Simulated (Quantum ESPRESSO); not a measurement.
## HfO2 (Fm-3m): what a setting does to the phonons

Aim: how the phonons of HfO2 (Fm-3m) move with one setting, and at what cost.

Main program and level: Quantum ESPRESSO 7.5; DFT LDA, scalar-relativistic, plane waves, PseudoDojo norm-conserving pseudopotentials.

## (1) Set-up

Symmetry: Fm-3m, No. 225, cubic system. The conventional cell has a = 5.115 Å, b = 5.115 Å, c = 5.115 Å, α = 90.00°, β = 90.00°, γ = 90.00°. Hf has 8 O at 2.21 Å nearest. Nearest to O lie 4 Hf at 2.21 Å. Farther neighbours and most contacts between anions are not listed.

As a file:

```
CELL_PARAMETERS angstrom
-2.55750 0.00000 2.55750
0.00000 2.55750 2.55750
-2.55750 2.55750 0.00000
ATOMIC_POSITIONS crystal
Hf 0.00000 0.00000 0.00000
O 0.75000 0.75000 0.75000
O 0.25000 0.25000 0.25000
```

## (2) A probe with smearing

A cheap run with smearing and empty bands tells whether the crystal has a gap, which decides between fixed occupations and smearing later on.

Contents of probe.in:

```
 &control
    calculation='scf',
    prefix='x',
    outdir='./tmp',
    pseudo_dir='./pseudo',
    tprnfor=.true.,
    tstress=.true.,
    verbosity='high',
 /
 &system
    ibrav=2,
    celldm(1)=9.66594913,
    nat=3,
    ntyp=2,
    ecutwfc=92.0,
    occupations='smearing',
    smearing='gaussian',
    degauss=0.01,
 /
 &electrons
    conv_thr=1.0d-07,
    mixing_beta=0.7,
    electron_maxstep=100,
 /
ATOMIC_SPECIES
 Hf    178.4900  Hf.upf
 O      15.9990  O.upf
ATOMIC_POSITIONS crystal
 Hf     0.000000000   0.000000000   0.000000000
 O      0.750000000   0.750000000   0.750000000
 O      0.250000000   0.250000000   0.250000000
K_POINTS automatic
 6 6 6 0 0 0
```

Started as:

```
OMP_NUM_THREADS=1 mpirun -n 8 pw.x -nk 8 -in probe.in > probe.out
```

Planned after this: relaxing the cell and atoms; self-consistent run for the response; zone-centre response; modes with the sum rule; modes along a direction of q (1 0 0); ground state, k mesh 4×4×4; zone-centre response, k mesh 4×4×4; self-consistent run for the response, k mesh 6×6×6; zone-centre response, k mesh 6×6×6; zone-centre response, k mesh 8×8×8; ground state, k mesh 10×10×10; zone-centre response, k mesh 10×10×10; self-consistent run for the response, k mesh 12×12×12; zone-centre response, k mesh 12×12×12; self-consistent run for the response, k mesh 14×14×14; linear response at Γ, k mesh 14×14×14; self-consistent run for the response, k mesh 16×16×16; zone-centre response, k mesh 16×16×16; the series together: k divisions. Settings of the main run: cutoff 92 Ry, 8×8×8 k-mesh, fixed occupations, response threshold 1.00e-18, field response on, q point (0, 0, 0).

**Question.** What will these runs give for the highest mode moved by the LO-TO term?

The step to the tightest k divisions moves no mode (acoustic ones at Γ apart) by more than 0.05 cm⁻¹, and from k divisions 4 on these modes hold within 1 cm⁻¹ of the tightest run. At the LDA level the optical modes of HfO2 (Fm-3m) at the zone centre (no LO-TO term) run from 259 to 612 cm⁻¹. Along the directions run, the highest mode that the macroscopic field moves lies at 645 cm⁻¹.

```
volume per atom                                                        : 10.2 Å³
gap on the k-mesh                                                      : 3.80 eV
highest optical zone-centre mode (no LO-TO term)                       : 611.5 cm⁻¹
lowest optical zone-centre mode                                        : 258.8 cm⁻¹
highest mode moved by the LO-TO term                                   : 645.2 cm⁻¹
mean high-frequency dielectric constant                                : 5.23
largest Born charge in size (third of the trace)                       : 5.55 e
mean static dielectric constant                                        : 32.5
imaginary optical modes at the zone centre (no q mesh in this session) : none
```

Lattice motion raises the mean dielectric constant from 5.228 to 32.50. The Born charge of Hf is 5.546 e against a formal charge of +4: displacements drive charge along the bonds, a mark of mixed ionic and covalent bonding and of large LO-TO splittings. Of the 6 optical modes, 3 are infrared active alone and 3 are Raman active alone; inversion symmetry keeps the two sets apart. These are harmonic frequencies at zero temperature: anharmonic shifts and linewidths and thermal expansion are left out. Spin-orbit coupling is left out, which can matter for the heavy elements here.

Measured cost of this study's runs, whether or not they are used above (LDA, HfO2, 3 atoms), on shared hosts:

| program | run | k-mesh | cutoff | hardware | runs | wall time |
| --- | --- | --- | --- | --- | --- | --- |
| Quantum ESPRESSO's pw.x | SCF | 4×4×4 to 16×16×16 | 92 Ry | 8 MPI ranks of Arm Neoverse V1 | 8 | 3.5 to 47 s each |
| Quantum ESPRESSO's pw.x | cell relaxation | 8×8×8 | 110 Ry | 8 MPI ranks of Arm Neoverse V1 | 1 | 44 s |
| Quantum ESPRESSO's ph.x | phonons by linear response | 8×8×8 to 16×16×16 | 92 Ry | 8 MPI ranks of Arm Neoverse V1 | 6 | 2.6 to 12 min each |
| Quantum ESPRESSO's dynmat.x | zone-centre modes, IR and Raman | 8×8×8 | 92 Ry | 1 thread of Arm Neoverse V1 | 2 | 0.45 s each |
| Quantum ESPRESSO's ph.x | phonons by linear response (altered settings) | 4×4×4 to 6×6×6 | 92 Ry | 8 MPI ranks of Arm Neoverse V1 | 2 | 45 to 81 s each |

Each time is that of one step. Some steps read the files of earlier runs, which need not all be listed here.

[Host names and launcher messages were left out of these logs when they were recorded.]

[Logs are printed without paths, hosts, clocks, repeated set-up lines and the standing remarks that a program may print on its own settings, such as how far it seeks lower states.]

[Hosts, paths, dates, database ids (printed as entryN), source tags and the programs' standing remarks are cut or masked in the printed files.]
